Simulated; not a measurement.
# Deformation potentials of ZrO2 (P2_1/c) by GW, part 3 of 4

Wanted: gap changes of ZrO2 (P2_1/c) under several strains (per length; ions relaxed at each).

A semilocal functional, HSE06 and G0W0, plane waves, PAW. Known limits of the many-body steps: not at the basis limit; no spin-orbit coupling; coarse k mesh.

So far. Step 10 (Hydrostatic +1.0 %: HSE06): The gap stands +1.54 eV against PBE. Step 11 (Uniaxial along z +1.0 %: PBE): The gap is indirect, with the least direct gap 0.06 eV higher.

## 12. Uniaxial along z +1.0 %: G0W0

This step: G0W0 on PBE, plane waves, PAW; PAW set soft_1.

input.yaml reads:

```yaml
crystal:
  lattice:
    - [5.1487, 0.0, 0.0]
    - [0.0, 5.2023, 0.0]
    - [-0.8477618041, 0.0, 5.3077103419]
  atoms:
    - { symbol: Zr, position: [0.2761602557, 0.0428465011, 0.2104546062] }
    - { symbol: Zr, position: [0.7238397443, 0.5428465011, 0.2895453938] }
    - { symbol: Zr, position: [0.7238397443, 0.9571534989, 0.7895453938] }
    - { symbol: Zr, position: [0.2761602557, 0.4571534989, 0.7104546062] }
    - { symbol: O, position: [0.4494779164, 0.7568769671, 0.4758279389] }
    - { symbol: O, position: [0.5505220836, 0.2568769671, 0.0241720611] }
    - { symbol: O, position: [0.5505220836, 0.2431230329, 0.5241720611] }
    - { symbol: O, position: [0.4494779164, 0.7431230329, 0.9758279389] }
    - { symbol: O, position: [0.06576319, 0.3263018948, 0.3504441348] }
    - { symbol: O, position: [0.93423681, 0.8263018948, 0.1495558652] }
    - { symbol: O, position: [0.93423681, 0.6736981052, 0.6495558652] }
    - { symbol: O, position: [0.06576319, 0.1736981052, 0.8504441348] }
kpoints:
  mp_grid: { grid: [2, 2, 2] }
hamiltonian:
  xc: pbe
  pseudopotentials: { kind: paw, paw: { folder: soft_1 } }
scf:
  occupations: { method: fixed }
gw:
  n_empty_bands: 529
  ecut_chi: 140
  qp_bands: [v4, c4]
  qp_kpoints: band_edges
  screening: { model: contour_deformation }
```

Command:

```bash
> dft run input.yaml --threads 4 --pin off --max-ram 138240MiB --backend cuda --events-out ev --progress --plain --runs-dir out --devices 1 --max-vram 26GiB
```

Numbers of over 12 decimals in the logs are rounded to 6 here.

The log of the run:

```text
GPUs: using 1 of 1 available (devices: 1).
[...]
GPU FFT provider: cuFFT
GPU libraries: cuBLAS 13.8.2, cuFFT 12.4.0, cuSOLVER 12.3.4
Crystal: 12 atoms, lattice volume = 142.167 Å³
Basis set: ecut = 420 eV, 2787 PW (Γ)
Bands: 60, of which v1, the nominal top of the filled ones, is band 48 counted from 1 (47 counted from 0)
Symmetry: 4 space group operations
[...]
k-points: 8
[...]
0    52     15.2324   -11.1580    -5.6725   -17.8654  0.7856    16.2819    16.2673  root
[...]
7    49     14.3760   -10.9803    -5.0456   -16.9290  0.7968    15.2879    15.2790  root
     7    50     14.3760   -10.9803    -5.0456   -16.9290  0.7968    15.2879    15.2790  root
     7    51     14.9132   -10.9644    -5.3327   -17.2604  0.7943    15.8875    15.8765  root
     7    52     14.9132   -10.9644    -5.3327   -17.2604  0.7943    15.8875    15.8765  root
[key lines of the parts left out:]
SCF converged after 9 iterations
Free energy (F): -21296.221982 eV
Fermi energy:    10.294240 eV
```

Run time: 14 s. Hardware: 1 × NVIDIA H100 80GB HBM3 (shared by 3 runs) with 4 threads of AMD EPYC 7R13 (Zen 3), shared host; peak memory 1.6 GiB.

This step gave:

```yaml
bands_summed: 577
rpa_eps_infinity_on_this_mesh_eigenvalues: 4.817, 5.173, 5.199
plane_waves_in_the_screening_matrix: 525
g0w0_gap_on_the_mesh: 5.148 eV
k_of_the_valence_top: 0, 0, 0
k_of_the_conduction_bottom: -0.5, 0, 0
starting_gap_on_the_mesh: 3.696 eV
least_direct_g0w0_gap_on_the_computed_points: 5.216 eV
```

The gap on the mesh goes from 3.70 eV to 5.15 eV, a correction of +1.45 eV. Between the two edge states, bare exchange in place of the xc potential would open the gap by 11.13 eV, and correlation takes back 9.68 eV.

## 13. Uniaxial along z +1.0 %: HSE06

This step: DFT, HSE06, plane waves, PAW; PAW set soft_1.

input.yaml, as its differences from that of step 12:

```diff
@@ -19,5 +19,16 @@
 kpoints:
-  mp_grid: { grid: [2, 2, 2] }
+  mp_grid: { grid: [4, 4, 4] }
+  band_path:
+    path:
+      - [0.0, 0.0, 0.0]
+      - [0.0, 0.5, 0.0]
+      - [0.0, 0.5, 0.5]
+      - [0.0, 0.0, 0.5]
+      - [-0.5, 0.0, 0.5]
+      - [-0.5, 0.5, 0.5]
+      - [-0.5, 0.5, 0.0]
+      - [-0.5, 0.0, 0.0]
+    npoints: 1
 hamiltonian:
-  xc: pbe
+  xc: hse06
   pseudopotentials: { kind: paw, paw: { folder: soft_1 } }
@@ -25,7 +36,8 @@
   occupations: { method: fixed }
-gw:
-  n_empty_bands: 529
-  ecut_chi: 140
-  qp_bands: [v4, c4]
-  qp_kpoints: band_edges
-  screening: { model: contour_deformation }
+  n_extra_bands: 8
+output:
+  eigenvalues: true
+  write_density: true
+  write_potential: true
+  elf: true
+  volumetric_format: npy
```

The log of the run:

```text
[...]
GPUs: using 1 of 1 available (devices: 1).
[...]
GPU FFT provider: cuFFT
GPU libraries: cuBLAS 13.8.2, cuFFT 12.4.0, cuSOLVER 12.3.4
Crystal: 12 atoms, lattice volume = 142.167 Å³
Basis set: ecut = 420 eV, 2787 PW (Γ)
Bands: 56, of which v1, the nominal top of the filled ones, is band 48 counted from 1 (47 counted from 0)
Symmetry: 4 space group operations
[...]
k-points: 30 of 64
[...]
Fermi energy:    9.265482 eV
[...]
--- Band table (eV; the first three rows and the last of 30) ---
  k-point 0: bands = [... 44 lower, 8.6877, 8.7084, 9.0536, 9.2655, 14.9292, 15.2822, 15.5765, 15.8967, ... 4 higher]
  k-point 1: bands = [... 44 lower, 8.5806, 8.6651, 8.8741, 9.0085, 15.0102, 15.3127, 15.3464, 15.8074, ... 4 higher]
  k-point 2: bands = [... 44 lower, 8.4701, 8.4701, 8.7860, 8.7860, 15.1872, 15.1872, 15.4751, 15.4751, ... 4 higher]
  k-point 29: bands = [... 44 lower, 8.2349, 8.2349, 8.5339, 8.5339, 14.9229, 14.9229, 15.5007, 15.5007, ... 4 higher]
[key lines of the parts left out:]
Free energy (F): -21304.841480 eV
```

Run time: 47 s. Hardware: 1 × NVIDIA H100 80GB HBM3 (shared by 3 runs) with 4 threads; peak memory 1.8 GiB; 72 s of CPU time.

This step gave:

```yaml
gap: 5.243 eV
valence_top_at: Γ
conduction_bottom_at: Y_2
least_direct_gap: 5.309 eV
```

The gap stands +1.54 eV against PBE.

## 14. Biaxial in xy +3.0 %: PBE

This step: DFT, PBE, plane waves, PAW; PAW set soft_1.

The cell differs from the one that the last finished run ended in (a 5.149 → 5.303 Å, b 5.202 → 5.358 Å, c 5.375 → 5.327 Å, β 99.1 → 99.4°).

input.yaml reads:

```yaml
crystal:
  lattice:
    - [5.303161, 0.0, 0.0]
    - [0.0, 5.358369, 0.0]
    - [-0.8731946582, 0.0, 5.2551587544]
  atoms:
    - { symbol: Zr, position: [0.2739590381, 0.0456878301, 0.2104042291] }
    - { symbol: Zr, position: [0.7260409619, 0.5456878301, 0.2895957709] }
    - { symbol: Zr, position: [0.7260409619, 0.9543121699, 0.7895957709] }
    - { symbol: Zr, position: [0.2739590381, 0.4543121699, 0.7104042291] }
    - { symbol: O, position: [0.4571385778, 0.7578752091, 0.4736579257] }
    - { symbol: O, position: [0.5428614222, 0.2578752091, 0.0263420743] }
    - { symbol: O, position: [0.5428614222, 0.2421247909, 0.5263420743] }
    - { symbol: O, position: [0.4571385778, 0.7421247909, 0.9736579257] }
    - { symbol: O, position: [0.0661226478, 0.330587469, 0.3469138035] }
    - { symbol: O, position: [0.9338773522, 0.830587469, 0.1530861965] }
    - { symbol: O, position: [0.9338773522, 0.669412531, 0.6530861965] }
    - { symbol: O, position: [0.0661226478, 0.169412531, 0.8469138035] }
kpoints:
  mp_grid: { grid: [4, 4, 4] }
  band_path:
    path:
      - [0.0, 0.0, 0.0]
      - [0.0, 0.5, 0.0]
      - [0.0, 0.5, 0.5]
      - [0.0, 0.0, 0.5]
      - [-0.5, 0.0, 0.5]
      - [-0.5, 0.5, 0.5]
      - [-0.5, 0.5, 0.0]
      - [-0.5, 0.0, 0.0]
    npoints: 1
hamiltonian:
  xc: pbe
  pseudopotentials: { kind: paw, paw: { folder: soft_1 } }
scf:
  occupations: { method: fermi_dirac, width: 0.02 }
  n_extra_bands: 8
output:
  eigenvalues: true
```

The log of the run:

```text
[...]
GPUs: using 1 of 1 available (devices: 1).
[...]
GPU FFT provider: cuFFT
GPU libraries: cuBLAS 13.8.2, cuFFT 12.4.0, cuSOLVER 12.3.4
Crystal: 12 atoms, lattice volume = 149.332 Å³
Basis set: ecut = 420 eV, 2919 PW (Γ)
Bands: 56, of which v1, the nominal top of the filled ones, is band 48 counted from 1 (47 counted from 0)
Symmetry: 4 space group operations
[...]
k-points: 30 of 64
[...]
--- Band table (eV; the first three rows and the last of 30) ---
  k-point 0: bands = [... 44 lower, 8.9853, 9.0676, 9.3762, 9.6120, 13.5328, 13.6364, 14.0708, 14.3325, ... 4 higher]
  k-point 1: bands = [... 44 lower, 8.9147, 8.9699, 9.1972, 9.3661, 13.5503, 13.7257, 13.8566, 14.1263, ... 4 higher]
  k-point 2: bands = [... 44 lower, 8.8722, 8.8722, 9.0908, 9.0908, 13.7132, 13.7132, 13.8274, 13.8274, ... 4 higher]
  k-point 29: bands = [... 44 lower, 8.5960, 8.5960, 8.9124, 8.9124, 13.5812, 13.5812, 14.0989, 14.0989, ... 4 higher]
[key lines of the parts left out:]
SCF converged after 9 iterations
Free energy (F): -21296.097155 eV
Fermi energy:    11.406125 eV
```

Elapsed: 4.4 s, on 1 × NVIDIA H100 80GB HBM3 (shared by 3 runs) with 4 threads; peak memory 0.9 GiB; 3.2 s of CPU time.

Numbers from this step:

```yaml
gap: 3.592 eV
valence_top_at: Γ
conduction_bottom_at: Y_2
least_direct_gap: 3.670 eV
```

The gap is indirect, with the least direct gap 0.08 eV higher.

## 15. Biaxial in xy +3.0 %: G0W0

This step: G0W0 on PBE, plane waves, PAW; PAW set soft_1.

input.yaml, as its differences from that of step 14:

```diff
@@ -19,14 +19,3 @@
 kpoints:
-  mp_grid: { grid: [4, 4, 4] }
-  band_path:
-    path:
-      - [0.0, 0.0, 0.0]
-      - [0.0, 0.5, 0.0]
-      - [0.0, 0.5, 0.5]
-      - [0.0, 0.0, 0.5]
-      - [-0.5, 0.0, 0.5]
-      - [-0.5, 0.5, 0.5]
-      - [-0.5, 0.5, 0.0]
-      - [-0.5, 0.0, 0.0]
-    npoints: 1
+  mp_grid: { grid: [2, 2, 2] }
 hamiltonian:
@@ -35,5 +24,8 @@
 scf:
-  occupations: { method: fermi_dirac, width: 0.02 }
-  n_extra_bands: 8
-output:
-  eigenvalues: true
+  occupations: { method: fixed }
+gw:
+  n_empty_bands: 529
+  ecut_chi: 140
+  qp_bands: [v4, c4]
+  qp_kpoints: band_edges
+  screening: { model: contour_deformation }
```

The log of the run:

```text
GPUs: using 1 of 1 available (devices: 1).
[...]
GPU FFT provider: cuFFT
GPU libraries: cuBLAS 13.8.2, cuFFT 12.4.0, cuSOLVER 12.3.4
Crystal: 12 atoms, lattice volume = 149.332 Å³
Basis set: ecut = 420 eV, 2919 PW (Γ)
Bands: 60, of which v1, the nominal top of the filled ones, is band 48 counted from 1 (47 counted from 0)
Symmetry: 4 space group operations
[...]
k-points: 8
[...]
0    52     14.3338   -11.4418    -5.5631   -18.0367  0.7776    15.3810    15.3655  root
[...]
7    49     13.5827   -10.9410    -5.0924   -16.9384  0.7897    14.4976    14.4877  root
     7    50     13.5827   -10.9410    -5.0924   -16.9384  0.7897    14.4976    14.4877  root
     7    51     14.1001   -10.9710    -5.4172   -17.3618  0.7863    15.0862    15.0736  root
     7    52     14.1001   -10.9710    -5.4172   -17.3618  0.7863    15.0862    15.0736  root
[key lines of the parts left out:]
SCF converged after 9 iterations
Free energy (F): -21296.066414 eV
Fermi energy:    9.616284 eV
```

It took 10 s on 1 × NVIDIA H100 80GB HBM3 (shared by 3 runs) with 4 threads; peak memory 1.7 GiB.

Numbers from this step:

```yaml
bands_summed: 577
rpa_eps_infinity_on_this_mesh_eigenvalues: 4.751, 5.186, 5.281
plane_waves_in_the_screening_matrix: 559
g0w0_gap_on_the_mesh: 5.007 eV
k_of_the_valence_top: 0, 0, 0
k_of_the_conduction_bottom: -0.5, 0, 0
starting_gap_on_the_mesh: 3.588 eV
least_direct_g0w0_gap_on_the_computed_points: 5.095 eV
```

The gap on the mesh goes from 3.59 eV to 5.01 eV, a correction of +1.42 eV. Between the two edge states, bare exchange in place of the xc potential would open the gap by 11.13 eV, and correlation takes back 9.71 eV.

## 16. Biaxial in xy +3.0 %: HSE06

This step: DFT, HSE06, plane waves, PAW; PAW set soft_1.

input.yaml, as its differences from that of step 15:

```diff
@@ -19,5 +19,16 @@
 kpoints:
-  mp_grid: { grid: [2, 2, 2] }
+  mp_grid: { grid: [4, 4, 4] }
+  band_path:
+    path:
+      - [0.0, 0.0, 0.0]
+      - [0.0, 0.5, 0.0]
+      - [0.0, 0.5, 0.5]
+      - [0.0, 0.0, 0.5]
+      - [-0.5, 0.0, 0.5]
+      - [-0.5, 0.5, 0.5]
+      - [-0.5, 0.5, 0.0]
+      - [-0.5, 0.0, 0.0]
+    npoints: 1
 hamiltonian:
-  xc: pbe
+  xc: hse06
   pseudopotentials: { kind: paw, paw: { folder: soft_1 } }
@@ -25,7 +36,8 @@
   occupations: { method: fixed }
-gw:
-  n_empty_bands: 529
-  ecut_chi: 140
-  qp_bands: [v4, c4]
-  qp_kpoints: band_edges
-  screening: { model: contour_deformation }
+  n_extra_bands: 8
+output:
+  eigenvalues: true
+  write_density: true
+  write_potential: true
+  elf: true
+  volumetric_format: npy
```

The log of the run:

```text
[...]
GPUs: using 1 of 1 available (devices: 1).
[...]
GPU FFT provider: cuFFT
GPU libraries: cuBLAS 13.8.2, cuFFT 12.4.0, cuSOLVER 12.3.4
Crystal: 12 atoms, lattice volume = 149.332 Å³
Basis set: ecut = 420 eV, 2919 PW (Γ)
Bands: 56, of which v1, the nominal top of the filled ones, is band 48 counted from 1 (47 counted from 0)
Symmetry: 4 space group operations
[...]
k-points: 30 of 64
[...]
Fermi energy:    8.596840 eV
[...]
--- Band table (eV; the first three rows and the last of 30) ---
  k-point 0: bands = [... 44 lower, 7.9246, 8.0258, 8.3309, 8.5968, 14.0732, 14.2373, 14.6525, 14.9851, ... 4 higher]
  k-point 1: bands = [... 44 lower, 7.8409, 7.8925, 8.1438, 8.3388, 14.1046, 14.3178, 14.4298, 14.7662, ... 4 higher]
  k-point 2: bands = [... 44 lower, 7.7803, 7.7803, 8.0331, 8.0331, 14.2723, 14.2723, 14.4355, 14.4355, ... 4 higher]
  k-point 29: bands = [... 44 lower, 7.5070, 7.5070, 7.8348, 7.8348, 14.1328, 14.1328, 14.6948, 14.6948, ... 4 higher]
[key lines of the parts left out:]
Free energy (F): -21304.441859 eV
```

It took 42 s on 1 × NVIDIA H100 80GB HBM3 (shared by 3 runs) with 4 threads; peak memory 1.8 GiB; 79 s of CPU time.

This step gave:

| Property | Result |
| --- | --- |
| gap | 5.125 eV |
| valence top at | Γ |
| conduction bottom at | Y_2 |
| least direct gap | 5.206 eV |

The gap stands +1.53 eV against PBE.

## 17. Uniaxial along x +1.0 %: PBE

This step: DFT, PBE, plane waves, PAW; PAW set soft_1.

The cell differs from the one that the last finished run ended in (a 5.303 → 5.200 Å, b 5.358 → 5.202 Å; other edges change by under 0.2 %).

input.yaml, the sections that differ from step 16:

```yaml
crystal:
  lattice:
    - [5.200187, 0.0, 0.0]
    - [0.0, 5.2023, 0.0]
    - [-0.8562394221, 0.0, 5.2551587544]
  atoms:
    - { symbol: Zr, position: [0.2757235469, 0.0421272096, 0.2095053843] }
    - { symbol: Zr, position: [0.7242764531, 0.5421272096, 0.2904946157] }
    - { symbol: Zr, position: [0.7242764531, 0.9578727904, 0.7904946157] }
    - { symbol: Zr, position: [0.2757235469, 0.4578727904, 0.7095053843] }
    - { symbol: O, position: [0.4505398955, 0.756868163, 0.4777901501] }
    - { symbol: O, position: [0.5494601045, 0.256868163, 0.0222098499] }
    - { symbol: O, position: [0.5494601045, 0.243131837, 0.5222098499] }
    - { symbol: O, position: [0.4505398955, 0.743131837, 0.9777901501] }
    - { symbol: O, position: [0.0679345618, 0.3313076077, 0.3453143798] }
    - { symbol: O, position: [0.9320654382, 0.8313076077, 0.1546856202] }
    - { symbol: O, position: [0.9320654382, 0.6686923923, 0.6546856202] }
    - { symbol: O, position: [0.0679345618, 0.1686923923, 0.8453143798] }
hamiltonian:
  xc: pbe
  pseudopotentials: { kind: paw, paw: { folder: soft_1 } }
scf:
  occupations: { method: fermi_dirac, width: 0.02 }
  n_extra_bands: 8
# kpoints, output: as in step 16
```

The log of the run:

```text
[...]
GPUs: using 1 of 1 available (devices: 1).
[...]
GPU FFT provider: cuFFT
GPU libraries: cuBLAS 13.8.2, cuFFT 12.4.0, cuSOLVER 12.3.4
Crystal: 12 atoms, lattice volume = 142.167 Å³
Basis set: ecut = 420 eV, 2809 PW (Γ)
Bands: 56, of which v1, the nominal top of the filled ones, is band 48 counted from 1 (47 counted from 0)
Symmetry: 4 space group operations
[...]
k-points: 30 of 64
[...]
--- Band table (eV; the first three rows and the last of 30) ---
  k-point 0: bands = [... 44 lower, 9.7477, 9.8334, 10.0741, 10.3385, 14.3637, 14.6219, 14.9262, 15.2708, ... 4 higher]
  k-point 1: bands = [... 44 lower, 9.6825, 9.7797, 9.9087, 10.1067, 14.4107, 14.6747, 14.7121, 15.1175, ... 4 higher]
  k-point 2: bands = [... 44 lower, 9.6112, 9.6112, 9.8578, 9.8578, 14.5689, 14.5689, 14.7970, 14.7970, ... 4 higher]
  k-point 29: bands = [... 44 lower, 9.3092, 9.3092, 9.6295, 9.6295, 14.4212, 14.4212, 14.9457, 14.9457, ... 4 higher]
[key lines of the parts left out:]
SCF converged after 9 iterations
Free energy (F): -21296.248149 eV
Fermi energy:    12.170544 eV
```

The job ended after 6.6 s (1 × NVIDIA H100 80GB HBM3 (shared by 3 runs) with 4 threads; peak memory 0.95 GiB; 4.9 s of CPU time).

Numbers from this step:

```yaml
gap: 3.662 eV
valence_top_at: Γ
conduction_bottom_at: Y_2
least_direct_gap: 3.725 eV
```

The gap is indirect, with the least direct gap 0.06 eV higher.

[end of part 3 of 4]

[Paths, hosts, dates, memory and timing lines, banners, echoed tables and standing remarks are left out of the program output.]

[Logs are printed without paths, hosts, clocks, repeated set-up lines and the standing remarks that a program may print on its own settings, such as how far it seeks lower states.]

[Runs of the session that timed out or met a known fault of the program may be left out.]

[Cells called generated may have been cut or substituted from an entry of the Crystallography Open Database or the Materials Project.]

[Hosts, paths, dates, database ids (printed as entryN), source tags and the programs' standing remarks are cut or masked in the printed files.]
